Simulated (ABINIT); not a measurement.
# A GW chain in ABINIT: CaF2 (Fluorite)

Wanted: ground state, empty states, screening and self-energy for CaF2 (Fluorite).

Method: LDA and many-body steps on it, plane waves, in ABINIT 10.8.3.

## (1) The structure

It takes space group Fm-3m (No. 225, cubic). The conventional cell has a = 5.462 Å, b = 5.462 Å, c = 5.462 Å, α = 90.00°, β = 90.00°, γ = 90.00°. Nearest to Ca lie 8 F at 2.37 Å. F has 4 Ca at 2.37 Å nearest. Farther neighbours and most contacts between anions are not listed.

The cell and positions come from the Crystallography Open Database and are kept as given unless a step says otherwise.

## (2) Ground state

This step: ABINIT 10.8.3; DFT, LDA, plane waves, norm-conserving pseudopotentials.

The ground-state density comes first.

Contents of run.abi:

```
acell 3*1.0 Angstrom
rprim 
  0.000000000000 2.731000000000 2.731000000000
  2.731000000000 0.000000000000 2.731000000000
  2.731000000000 2.731000000000 -0.000000000000
ntypat 2
znucl 20 9
natom 3
typat 1 2 2
xred 
  0.000000000000 0.000000000000 0.000000000000
  0.250000000000 0.250000000000 0.250000000000
  0.750000000000 0.750000000000 0.750000000000
pp_dirpath "pseudos"
pseudos "Ca.upf, F.upf"
ecut 36
ngkpt 6 6 6
nshiftk 1
shiftk 0 0 0
kptopt 1
chksymbreak 0
nband 17
occopt 1
tolvrs 1e-10
nstep 60
prtwf 0
optforces 0
optstress 0
indata_prefix "in"
outdata_prefix "out"
tmpdata_prefix "tmp"
```

On the command line:

```sh
$ OMP_NUM_THREADS=1 mpirun -n 4 abinit run.abi > log
```

Numbers of over 12 decimals in the logs are rounded to 6 here.

Log:

```text
.Version 10.8.3 of ABINIT. v10.8.2 released Aug 2026.

 Symmetries : space group Fm -3 m (#225); Bravais cF (face-center cubic)
================================================================================
 Values of the parameters that define the memory need of the present run
     intxc =       0    ionmov =       0      iscf =       7    lmnmax =       6
     lnmax =       6     mgfft =      40  mpssoang =       3    mqgrid =    3001
     natom =       3  nloc_mem =       1    nspden =       1   nspinor =       1
    nsppol =       1      nsym =      48    n1xccc =    2501    ntypat =       2
    occopt =       1   xclevel =       1
-    mband =          17        mffmem =           1         mkmem =           4
       mpw =        2858          nfft =       64000          nkpt =          16
================================================================================
  Rough estimation (10% accuracy) of disk space for files :
================================================================================

--------------------------------------------------------------------------------
------------- Echo of variables that govern the present computation ------------
--------------------------------------------------------------------------------
 -outvars: echo values of preprocessed input variables --------
            acell      1.8897261259E+00  1.8897261259E+00  1.8897261259E+00 Bohr

      chksymbreak           0
             ecut      3.60000000E+01 Hartree
-          fftalg         312

              ixc       -1012
              kpt      0.00000000E+00  0.00000000E+00  0.00000000E+00
                       1.66666667E-01  0.00000000E+00  0.00000000E+00
                       3.33333333E-01  0.00000000E+00  0.00000000E+00
                       5.00000000E-01  0.00000000E+00  0.00000000E+00
                       1.66666667E-01  1.66666667E-01  0.00000000E+00
                       3.33333333E-01  1.66666667E-01  0.00000000E+00
                       5.00000000E-01  1.66666667E-01  0.00000000E+00
                      -3.33333333E-01  1.66666667E-01  0.00000000E+00
                      -1.66666667E-01  1.66666667E-01  0.00000000E+00
   [... 5 further rows ...]
                      -3.33333333E-01  3.33333333E-01  1.66666667E-01
                      -3.33333333E-01  5.00000000E-01  1.66666667E-01
         kptrlatt        6    0    0      0    6    0      0    0    6
          kptrlen      4.37911969E+01
P           mkmem           4
            natom           3
            nband          17
            ngfft          40      40      40
             nkpt          16
            nstep          60
             nsym          48
           ntypat           2
              occ      2.000000  2.000000  2.000000  2.000000  2.000000  2.000000
                       2.000000  2.000000  2.000000  2.000000  2.000000  2.000000
                       0.000000  0.000000  0.000000  0.000000  0.000000
        optforces           0
        optstress           0
            prtwf           0
            rprim      0.0000000000E+00  2.7310000000E+00  2.7310000000E+00
[...]
spgroup         225

           tolvrs      1.00000000E-10

             xred      0.0000000000E+00  0.0000000000E+00  0.0000000000E+00
[...]
znucl       20.00000    9.00000

================================================================================

 chkinp: Checking input parameters for consistency.

================================================================================
== DATASET  1 ==================================================================
-   mpi_nproc: 4, omp_nthreads: 1 (-1 if OMP is not activated)

--- !DatasetInfo
iteration_state: {dtset: 1, }
dimensions: {natom: 3, nkpt: 16, mband: 17, nsppol: 1, nspinor: 1, nspden: 1, mpw: 2858, }
cutoff_energies: {ecut:  36.0, pawecutdg:  -1.0, }
electrons: {nelect:   2.40000000E+01, charge:   0.00000000E+00, occopt:   1.00000000E+00, tsmear:   1.00000000E-02, }

 Real(R)+Recip(G) space primitive vectors, cartesian coordinates (Bohr,Bohr^-1):
 R(1)=  0.0000000  5.1608420  5.1608420  G(1)= -0.0968834  0.0968834  0.0968834
 R(2)=  5.1608420  0.0000000  5.1608420  G(2)=  0.0968834 -0.0968834  0.0968834
 R(3)=  5.1608420  5.1608420  0.0000000  G(3)=  0.0968834  0.0968834 -0.0968834
 Unit cell volume ucvol=  2.7491073E+02 bohr^3
 Angles (23,13,12)=  6.00000000E+01  6.00000000E+01  6.00000000E+01 degrees

 getcut: wavevector=  0.0000  0.0000  0.0000  ngfft=  40  40  40
         ecut(hartree)=     36.000   => boxcut(ratio)=   2.02912

--- Pseudopotential description ------------------------------------------------
- Ca Generated using ONCVPSP code by D. R. Hamann
- 20.00000  10.00000  180309                  znucl, zion, pspdat
12 -1012 2 -1 1724                            pspcod,pspxc,lmax,lloc,mmax
     nproj     2     2     2
  pspatm : epsatm=   12.51424511
         --- l  ekb(1:nproj) -->
[...]
pspatm: atomic psp has been read  and splines computed

- F Generated using ONCVPSP code by D. R. Hamann
-  9.00000   7.00000  201202                  znucl, zion, pspdat
12 -1012 2 -1 824                             pspcod,pspxc,lmax,lloc,mmax
     nproj     2     2     1
  pspatm : epsatm=    4.94580260
         --- l  ekb(1:nproj) -->
[...]
2   -2.364936
 pspatm: atomic psp has been read  and splines computed

   5.37740407E+02                                ecore*ucvol(ha*bohr**3)
--------------------------------------------------------------------------------

_setup2: Arith. and geom. avg. npw (full set) are    2834.199    2834.169

================================================================================

--- !BeginCycle
iteration_state: {dtset: 1, }
solver: {iscf: 7, nstep: 60, nline: 4, wfoptalg: 0, }
tolerances: {tolvrs: 1.00E-10, }

     iter   Etot(hartree)      deltaE(h)  residm     vres2
 ETOT  1  -87.977077106413    -8.798E+01 8.689E-02 2.435E+02
 ETOT  2  -87.998342006827    -2.126E-02 5.165E-02 2.809E+02
 ETOT  3  -88.098371342174    -1.000E-01 4.497E-03 4.640E+00
 ETOT  4  -88.099632041519    -1.261E-03 1.525E-03 1.234E-02
 ETOT  5  -88.099635113120    -3.072E-06 1.346E-03 1.236E-03
 ETOT  6  -88.099635264084    -1.510E-07 3.474E-03 1.102E-04
 ETOT  7  -88.099635271649    -7.565E-09 1.704E-03 2.789E-05
 ETOT  8  -88.099635276679    -5.030E-09 3.333E-03 6.923E-07
 ETOT  9  -88.099635276764    -8.531E-11 1.023E-03 4.474E-10
 ETOT 10  -88.099635276759     5.599E-12 1.554E-03 1.985E-11

 At SCF step   10       vres2   =  1.99E-11 < tolvrs=  1.00E-10 =>converged.

--- !ResultsGS
iteration_state: {dtset: 1, }
comment   : Summary of ground state results
lattice_vectors:
- [  0.0000000,   5.1608420,   5.1608420, ]
- [  5.1608420,   0.0000000,   5.1608420, ]
- [  5.1608420,   5.1608420,  -0.0000000, ]
lattice_lengths: [   7.29853,    7.29853,    7.29853, ]
lattice_angles: [ 60.000,  60.000,  60.000, ] # degrees, (23, 13, 12)
lattice_volume:   2.7491073E+02
convergence: {deltae:  5.599E-12, res2:  1.985E-11, residm:  1.554E-03, diffor:  0.000E+00, }
etotal    :  -8.80996353E+01
entropy   :   0.00000000E+00
fermie    :   2.74869346E-02
cartesian_stress_tensor: null
pressure_GPa: null
xred      :
- [  0.0000E+00,   0.0000E+00,   0.0000E+00, Ca]
- [  2.5000E-01,   2.5000E-01,   2.5000E-01,  F]
- [  7.5000E-01,   7.5000E-01,   7.5000E-01,  F]
cartesian_forces: null
force_length_stats: {min: null, max: null, mean: null, }

 Integrated electronic density in atomic spheres:
 ------------------------------------------------
 Atom  Sphere_radius  Integrated_density
[...]
2        2.00000          7.04022151
    3        2.00000          7.04022151
================================================================================

 ----iterations are completed or convergence reached----

 Mean square residual over all n,k,spin=   10.496E-06; max=  15.541E-04
 reduced coordinates (array xred) for    3 atoms
       0.000000000000      0.000000000000      0.000000000000
       0.250000000000      0.250000000000      0.250000000000
       0.750000000000      0.750000000000      0.750000000000
 rms dE/dt=  0.0000E+00; max dE/dt=  0.0000E+00; dE/dt below (all hartree)
    1       0.000000000000      0.000000000000      0.000000000000
    2       0.000000000000      0.000000000000      0.000000000000
    3       0.000000000000      0.000000000000      0.000000000000

 cartesian coordinates (angstrom) at end:
    1      0.000000     0.000000     0.000000
    2      1.365500     1.365500     1.365500
    3      4.096500     4.096500     4.096500
 length scales=  1.889726125908  1.889726125908  1.889726125908 bohr
              =  1.000000000000  1.000000000000  1.000000000000 angstroms
 prteigrs : about to open file out_EIG
 Fermi (or HOMO) energy (hartree) =   0.02749   Average Vxc (hartree)=  -0.38404
 Eigenvalues (hartree) for nkpt=  16  k points:
 kpt#   1, nband= 17, wtk=  0.00463, kpt=  0.0000  0.0000  0.0000 (reduced coord)
  -1.27732   -0.68833   -0.65831   -0.58570   -0.58570   -0.58570   -0.05157   -0.05157
  -0.05157    0.01803    0.01803    0.01803    0.28283    0.36068    0.36068    0.43939
   0.43939
 prteigrs : prtvol=0 or 1, do not print more k-points.

--- !EnergyTerms
iteration_state     : {dtset: 1, }
comment             : Components of total free energy in Hartree
kinetic             :  4.55695032833904E+01
hartree             :  2.22149490119282E+01
xc                  : -1.81518610001680E+01
Ewald energy        : -6.00259886384456E+01
psp_core            :  1.95605460246763E+00
local_psp           : -7.73909115011988E+01
non_local_psp       : -2.27138103473269E+00
total_energy        : -8.80996352767588E+01
total_energy_eV     : -2.39731320364594E+03
band_energy         : -8.96844680049372E+00

== END DATASET(S) ==============================================================
================================================================================

 -outvars: echo values of variables after computation  --------
           etotal     -8.8099635277E+01
            nband          17
             nkpt          16
          spgroup         225
 [... the other variables as echoed above ...]

 Calculation completed.
```

Run time: 8 s. Hardware: 4 MPI ranks of Arm Neoverse V2, shared host; peak memory 0.3 GiB.

Numbers from this step:

- total energy: -2397.3132 eV
- gap: 6.948 eV
- k of the valence top: 0.5, 0.5, 0
- k of the conduction bottom: 0, 0, 0
- least direct gap: 7.206 eV

The gap is indirect, with the least direct gap 0.26 eV higher.

## (3) Bands along the symmetry lines

The cheap functional maps the bands first; the places of the edges decide which points the dearer methods must see.

Contents of run.abi:

```
acell 3*1.0 Angstrom
rprim 
  0.000000000000 2.731000000000 2.731000000000
  2.731000000000 0.000000000000 2.731000000000
  2.731000000000 2.731000000000 -0.000000000000
ntypat 2
znucl 20 9
natom 3
typat 1 2 2
xred 
  0.000000000000 0.000000000000 0.000000000000
  0.250000000000 0.250000000000 0.250000000000
  0.750000000000 0.750000000000 0.750000000000
pp_dirpath "pseudos"
pseudos "Ca.upf, F.upf"
ecut 36
iscf -2
irdden 1
kptopt 0
nkpt 50
kpt 
  0.00000000 0.00000000 0.00000000
  0.06250000 0.00000000 0.06250000
  0.12500000 0.00000000 0.12500000
  0.18750000 0.00000000 0.18750000
  0.25000000 0.00000000 0.25000000
  0.31250000 0.00000000 0.31250000
  0.37500000 0.00000000 0.37500000
  0.43750000 0.00000000 0.43750000
  0.50000000 0.00000000 0.50000000
  0.51562500 0.03125000 0.51562500
  0.53125000 0.06250000 0.53125000
  0.54687500 0.09375000 0.54687500
  0.56250000 0.12500000 0.56250000
  0.57812500 0.15625000 0.57812500
  0.59375000 0.18750000 0.59375000
  0.60937500 0.21875000 0.60937500
  0.62500000 0.25000000 0.62500000
  0.37500000 0.37500000 0.75000000
  0.32812500 0.32812500 0.65625000
  0.28125000 0.28125000 0.56250000
  0.23437500 0.23437500 0.46875000
  0.18750000 0.18750000 0.37500000
  0.14062500 0.14062500 0.28125000
  0.09375000 0.09375000 0.18750000
  0.04687500 0.04687500 0.09375000
  0.00000000 0.00000000 0.00000000
  0.06250000 0.06250000 0.06250000
  0.12500000 0.12500000 0.12500000
  0.18750000 0.18750000 0.18750000
  0.25000000 0.25000000 0.25000000
  0.31250000 0.31250000 0.31250000
  0.37500000 0.37500000 0.37500000
  0.43750000 0.43750000 0.43750000
  0.50000000 0.50000000 0.50000000
  0.50000000 0.46875000 0.53125000
  0.50000000 0.43750000 0.56250000
  0.50000000 0.40625000 0.59375000
  0.50000000 0.37500000 0.62500000
  0.50000000 0.34375000 0.65625000
  0.50000000 0.31250000 0.68750000
  0.50000000 0.28125000 0.71875000
  0.50000000 0.25000000 0.75000000
  0.50000000 0.21875000 0.71875000
  0.50000000 0.18750000 0.68750000
  0.50000000 0.15625000 0.65625000
  0.50000000 0.12500000 0.62500000
  0.50000000 0.09375000 0.59375000
  0.50000000 0.06250000 0.56250000
  0.50000000 0.03125000 0.53125000
  0.50000000 0.00000000 0.50000000
istwfk *1
nband 19
nbdbuf 2
tolwfr 1e-08
nstep 40
prtwf 0
prtvol 0
indata_prefix "in"
outdata_prefix "out"
tmpdata_prefix "tmp"
```

Log:

```text
.Version 10.8.3 of ABINIT. v10.8.2 released Aug 2026.

 Symmetries : space group Fm -3 m (#225); Bravais cF (face-center cubic)
[... echo of the input left out ...]
== DATASET  1 ==================================================================
-   mpi_nproc: 4, omp_nthreads: 1 (-1 if OMP is not activated)

--- !DatasetInfo
iteration_state: {dtset: 1, }
dimensions: {natom: 3, nkpt: 50, mband: 19, nsppol: 1, nspinor: 1, nspden: 1, mpw: 2874, }
cutoff_energies: {ecut:  36.0, pawecutdg:  -1.0, }
electrons: {nelect:   2.40000000E+01, charge:   0.00000000E+00, occopt:   1.00000000E+00, tsmear:   1.00000000E-02, }

 Real(R)+Recip(G) space primitive vectors, cartesian coordinates (Bohr,Bohr^-1):
 R(1)=  0.0000000  5.1608420  5.1608420  G(1)= -0.0968834  0.0968834  0.0968834
 R(2)=  5.1608420  0.0000000  5.1608420  G(2)=  0.0968834 -0.0968834  0.0968834
 R(3)=  5.1608420  5.1608420  0.0000000  G(3)=  0.0968834  0.0968834 -0.0968834
 Unit cell volume ucvol=  2.7491073E+02 bohr^3
 Angles (23,13,12)=  6.00000000E+01  6.00000000E+01  6.00000000E+01 degrees

 getcut: wavevector=  0.0000  0.0000  0.0000  ngfft=  40  40  40
         ecut(hartree)=     36.000   => boxcut(ratio)=   2.02912

--- Pseudopotential description ------------------------------------------------
- Ca Generated using ONCVPSP code by D. R. Hamann
- 20.00000  10.00000  180309                  znucl, zion, pspdat
12 -1012 2 -1 1724                            pspcod,pspxc,lmax,lloc,mmax
     nproj     2     2     2
  pspatm : epsatm=   12.51424511
         --- l  ekb(1:nproj) -->
             0   10.026170    0.975458
             1    2.942990    0.445396
             2   -3.490458   -1.115963
 pspatm: atomic psp has been read  and splines computed

- F Generated using ONCVPSP code by D. R. Hamann
-  9.00000   7.00000  201202                  znucl, zion, pspdat
12 -1012 2 -1 824                             pspcod,pspxc,lmax,lloc,mmax
     nproj     2     2     1
  pspatm : epsatm=    4.94580260
         --- l  ekb(1:nproj) -->
[...]
2   -2.364936
 pspatm: atomic psp has been read  and splines computed

--------------------------------------------------------------------------------

================================================================================
 prteigrs : about to open file out_EIG
 Non-SCF case, kpt    1 (  0.00000  0.00000  0.00000), residuals and eigenvalues=
  2.10E-09  7.44E-09  8.43E-09  1.73E-09  3.81E-09  9.83E-09  2.65E-09  3.33E-09
  5.44E-09  1.46E-09  8.23E-09  9.36E-09  1.43E-09  1.89E-09  5.29E-09  5.59E-09
[...]
-1.2773E+00 -6.8833E-01 -6.5831E-01 -5.8570E-01 -5.8570E-01 -5.8570E-01
 -5.1568E-02 -5.1568E-02 -5.1568E-02  1.8025E-02  1.8025E-02  1.8025E-02
  2.8283E-01  3.6068E-01  3.6068E-01  4.3939E-01  4.3939E-01  4.3939E-01
  6.3485E-01
 Non-SCF case, kpt    2 (  0.06250  0.00000  0.06250), residuals and eigenvalues=
  7.75E-09  7.21E-09  3.82E-09  1.77E-09  7.93E-09  2.52E-09  2.28E-09  4.15E-09
[...]
6.3104E-01
 Non-SCF case, kpt    3 (  0.12500  0.00000  0.12500), residuals and eigenvalues=
[...]
6.2286E-01
[...]
Non-SCF case, kpt   49 (  0.50000  0.03125  0.53125), residuals and eigenvalues=
[...]
5.6199E-01
 Non-SCF case, kpt   50 (  0.50000  0.00000  0.50000), residuals and eigenvalues=
[...]
-7.4685E-02 -3.3967E-02 -3.3967E-02  1.3923E-02  1.3923E-02  2.7487E-02
  3.1780E-01  3.7499E-01  3.9643E-01  4.2631E-01  4.2631E-01  5.0478E-01
  5.6237E-01

--- !ResultsGS
iteration_state: {dtset: 1, }
comment   : Summary of ground state results
lattice_vectors:
- [  0.0000000,   5.1608420,   5.1608420, ]
- [  5.1608420,   0.0000000,   5.1608420, ]
- [  5.1608420,   5.1608420,  -0.0000000, ]
lattice_lengths: [   7.29853,    7.29853,    7.29853, ]
lattice_angles: [ 60.000,  60.000,  60.000, ] # degrees, (23, 13, 12)
lattice_volume:   2.7491073E+02
convergence: {deltae:  0.000E+00, res2:  0.000E+00, residm:  9.993E-09, diffor:  0.000E+00, }
etotal    :  -8.80996353E+01
entropy   :   0.00000000E+00
fermie    :   2.74869346E-02
cartesian_stress_tensor: null
pressure_GPa: null
xred      :
- [  0.0000E+00,   0.0000E+00,   0.0000E+00, Ca]
- [  2.5000E-01,   2.5000E-01,   2.5000E-01,  F]
- [  7.5000E-01,   7.5000E-01,   7.5000E-01,  F]
cartesian_forces: null
force_length_stats: {min: null, max: null, mean: null, }

 Integrated electronic density in atomic spheres:
 ------------------------------------------------
 Atom  Sphere_radius  Integrated_density
[...]
================================================================================

 ----iterations are completed or convergence reached----

 Mean square residual over all n,k,spin=   51.057E-10; max=  99.933E-10
 reduced coordinates (array xred) for    3 atoms
[...]
cartesian coordinates (angstrom) at end:
    1      0.000000     0.000000     0.000000
    2      1.365500     1.365500     1.365500
    3      4.096500     4.096500     4.096500
 length scales=  1.889726125908  1.889726125908  1.889726125908 bohr
              =  1.000000000000  1.000000000000  1.000000000000 angstroms
 prteigrs : about to open file out_EIG
 Eigenvalues (hartree) for nkpt=  50  k points:
 kpt#   1, nband= 19, wtk=  1.00000, kpt=  0.0000  0.0000  0.0000 (reduced coord)
[...]
kpt#   2, nband= 19, wtk=  1.00000, kpt=  0.0625  0.0000  0.0625 (reduced coord)
[...]
kpt#   3, nband= 19, wtk=  1.00000, kpt=  0.1250  0.0000  0.1250 (reduced coord)
[...]
kpt#  49, nband= 19, wtk=  1.00000, kpt=  0.5000  0.0313  0.5313 (reduced coord)
[...]
0.42634    0.50713    0.56199
 kpt#  50, nband= 19, wtk=  1.00000, kpt=  0.5000  0.0000  0.5000 (reduced coord)
  -1.27554   -0.70247   -0.67017   -0.58983   -0.58983   -0.55846   -0.07469   -0.03397
  -0.03397    0.01392    0.01392    0.02749    0.31780    0.37499    0.39643    0.42631
   0.42631    0.50478    0.56237

== END DATASET(S) ==============================================================
================================================================================

 -outvars: echo values of variables after computation  --------
            nband          19
             nkpt          50
          spgroup         225
 [... the other variables as echoed above ...]

 Calculation completed.
```

Elapsed: 11 s, on 4 MPI ranks; peak memory 0.3 GiB.

Numbers from this step:

```yaml
gap: 6.948 eV
k_of_the_valence_top: 0.5, 0, 0.5
k_of_the_conduction_bottom: 0, 0, 0
least_direct_gap: 7.206 eV
```

The gap is 6.948 eV, as in the run before at this level.

Electronic bands along the path, in eV, zero at the top of the highest filled band:

| point | band 9 | band 10 | band 11 | band 12 | band 13 | band 14 | band 15 | band 16 |
| --- | --- | --- | --- | --- | --- | --- | --- | --- |
| Γ | -2.15 | -0.26 | -0.26 | -0.26 | 6.95 | 9.07 | 9.07 | 11.21 |
| halfway | -1.66 | -1.17 | -0.26 | -0.26 | 8.37 | 9.24 | 9.52 | 10.46 |
| X | -1.67 | -0.37 | -0.37 | 0.00 | 7.90 | 9.46 | 10.04 | 10.85 |
| halfway | -1.64 | -0.44 | -0.39 | -0.02 | 7.98 | 9.50 | 9.95 | 10.62 |
| U | -1.53 | -0.66 | -0.45 | -0.10 | 8.16 | 9.64 | 9.74 | 10.29 |
| jump to K | -1.53 | -0.66 | -0.45 | -0.10 | 8.16 | 9.64 | 9.74 | 10.29 |
| halfway | -1.37 | -1.22 | -0.82 | -0.23 | 8.52 | 9.16 | 9.42 | 10.53 |
| Γ | -2.15 | -0.26 | -0.26 | -0.26 | 6.95 | 9.07 | 9.07 | 11.21 |
| halfway | -1.71 | -0.84 | -0.52 | -0.52 | 8.27 | 9.18 | 9.18 | 10.80 |
| L | -1.32 | -1.27 | -0.85 | -0.85 | 9.29 | 9.29 | 9.68 | 10.34 |
| halfway | -1.30 | -0.98 | -0.51 | -0.43 | 8.53 | 9.47 | 9.79 | 10.24 |
| W | -1.06 | -1.06 | -0.28 | -0.09 | 8.23 | 9.67 | 9.87 | 9.87 |
| halfway | -1.50 | -0.58 | -0.33 | -0.04 | 8.05 | 9.55 | 9.88 | 10.42 |
| X | -1.67 | -0.37 | -0.37 | 0.00 | 7.90 | 9.46 | 10.04 | 10.85 |

[end of part 1 of 2]

[Paths, hosts, dates, memory and timing lines, banners, echoed tables and standing remarks are left out of the program output.]

[Logs are printed without paths, hosts, clocks, repeated set-up lines and the standing remarks that a program may print on its own settings, such as how far it seeks lower states.]

[Runs of the session that timed out or met a known fault of the program may be left out.]

[Hosts, paths, dates, database ids (printed as entryN), source tags and the programs' standing remarks are cut or masked in the printed files.]

[G0W0 gaps are taken among the corrected bands and points alone; a level outside them can change the order at an edge.]

[Where the unnamed code stands beside ABINIT at settings called matched, ABINIT's density can come from a denser mesh and the files from another edition; pairs whose starting gaps differed by over 0.03 eV were left out, so agreement reads better than it is.]
